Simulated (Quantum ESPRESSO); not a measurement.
The S K edge of atom 3 in Cu2S (Fm-3m), with 8 Cu at 2.40 Å (cubic, site symmetry m-3m), was computed in 2 ways: excited-electron core hole (neutral cell) and no core hole. Program and functional: Quantum ESPRESSO XSpectra, LDA, Lorentzian half width 0.3 eV up to 4 eV, rising linearly to 2.5 eV at 25 eV; cells of 3 and 12 atoms (the run without a hole in the smaller).

Each run is counted from its own lowest empty level or Fermi level and scaled to a mean of 1 over its first 20 eV.

| E (eV) | run 1 | run 2 |
| --- | --- | --- |
| -2.0 | 0.05 | 0.04 |
| -1.5 | 0.07 | 0.04 |
| -1.0 | 0.09 | 0.06 |
| -0.5 | 0.15 | 0.09 |
| 0.0 | 0.37 | 0.17 |
| 0.5 | 0.74 | 0.30 |
| 1.0 | 0.92 | 0.55 |
| 1.5 | 1.00 | 0.59 |
| 2.0 | 1.45 | 0.79 |
| 2.5 | 1.73 | 0.77 |
| 3.0 | 2.50 | 0.68 |
| 3.5 | 1.98 | 1.21 |
| 4.0 | 1.88 | 2.29 |
| 4.5 | 1.85 | 1.80 |
| 5.0 | 1.61 | 1.99 |
| 5.5 | 1.48 | 1.99 |
| 6.0 | 1.10 | 1.72 |
| 6.5 | 0.92 | 1.40 |
| 7.0 | 0.88 | 1.39 |
| 7.5 | 0.80 | 1.28 |
| 8.0 | 0.72 | 1.21 |
| 8.5 | 0.69 | 1.09 |
| 9.0 | 0.67 | 0.95 |
| 9.5 | 0.68 | 0.85 |
| 10.0 | 0.71 | 0.78 |
| 10.5 | 0.78 | 0.76 |
| 11.0 | 0.86 | 0.79 |
| 11.5 | 0.92 | 0.84 |
| 12.0 | 0.95 | 0.89 |
| 12.5 | 0.97 | 0.92 |
| 13.0 | 0.98 | 0.94 |
| 13.5 | 0.97 | 0.96 |
| 14.0 | 0.92 | 0.99 |
| 14.5 | 0.86 | 1.01 |
| 15.0 | 0.79 | 0.99 |
| 15.5 | 0.74 | 0.94 |
| 16.0 | 0.70 | 0.88 |
| 16.5 | 0.69 | 0.83 |
| 17.0 | 0.68 | 0.78 |
| 17.5 | 0.67 | 0.75 |
| 18.0 | 0.66 | 0.72 |
| 18.5 | 0.66 | 0.69 |
| 19.0 | 0.67 | 0.68 |
| 19.5 | 0.67 | 0.67 |
| 20.0 | 0.68 | 0.67 |
| 20.5 | 0.69 | 0.67 |
| 21.0 | 0.70 | 0.67 |
| 21.5 | 0.72 | 0.67 |
| 22.0 | 0.74 | 0.68 |
| 22.5 | 0.78 | 0.68 |
| 23.0 | 0.82 | 0.70 |
| 23.5 | 0.85 | 0.73 |
| 24.0 | 0.88 | 0.76 |
| 24.5 | 0.89 | 0.79 |
| 25.0 | 0.90 | 0.82 |
| 25.5 | 0.89 | 0.85 |
| 26.0 | 0.88 | 0.86 |
| 26.5 | 0.86 | 0.87 |
| 27.0 | 0.85 | 0.87 |
| 27.5 | 0.83 | 0.85 |
| 28.0 | 0.82 | 0.83 |
| 28.5 | 0.81 | 0.81 |
| 29.0 | 0.81 | 0.79 |
| 29.5 | 0.81 | 0.78 |
| 30.0 | 0.82 | 0.78 |
| 30.5 | 0.82 | 0.78 |
| 31.0 | 0.82 | 0.78 |
| 31.5 | 0.82 | 0.79 |
| 32.0 | 0.82 | 0.80 |

Q: Which run is which?

Run 1: excited-electron core hole (neutral cell) (area from −2 to 6 eV 9.2, main maxima 3.1 eV (2.54) and 13.1 eV (0.98)). Run 2: no core hole (area from −2 to 6 eV 7.1, main maxima 1.9 eV (0.80), 4.0 eV (2.31), 5.2 eV (2.07) and 14.4 eV (1.01)). With each curve scaled to its own mean, the area from −2 to 6 eV with the hole is 9.2 against 7.1, and the centre of weight from −1 to 20 eV moves by -0.9 eV: the hole pulls the absorber's empty states down.

Wall times in the study that this comes from, which may hold more runs than are used here (LDA, Cu2S, cutoff 46 Ry), on shared hosts:

| program | run | atoms | k-mesh | core hole | hardware | wall time |
| --- | --- | --- | --- | --- | --- | --- |
| Quantum ESPRESSO's pw.x | SCF | 3 | 8×8×8 | – | 4 MPI ranks of Intel Xeon 6975P-C (Granite Rapids) | 4.1 s |
| Quantum ESPRESSO's xspectra.x | a stored spectrum broadened anew | 3 | 9×9×9 | – | 1 thread of Intel Xeon 6975P-C (Granite Rapids) | 5.5 s |
| Quantum ESPRESSO's pw.x | SCF | 12 | 5×5×5 | XCH | 4 MPI ranks of Intel Xeon 6975P-C (Granite Rapids) | 19 s |
| Quantum ESPRESSO's xspectra.x | a stored spectrum broadened anew | 12 | 6×6×6 | XCH | 1 thread of Intel Xeon 6975P-C (Granite Rapids) | 2.6 s |

Each time is that of one step. Some steps read the files of earlier runs, which need not all be listed here.

[Hosts, paths, dates, database ids (printed as entryN), source tags and the programs' standing remarks are cut or masked in the printed files.]

[Lists of maxima count a maximum above −3 eV only where it reaches 4 % of the highest in the window and stands out from its surroundings by 2 % of it (1.5 % where it reaches 55 %); shoulders and weaker maxima are passed over, and of the rest the first, up to two pre-edge ones and the few strongest are named.]

[This study's Quantum ESPRESSO runs used version 7.5.]
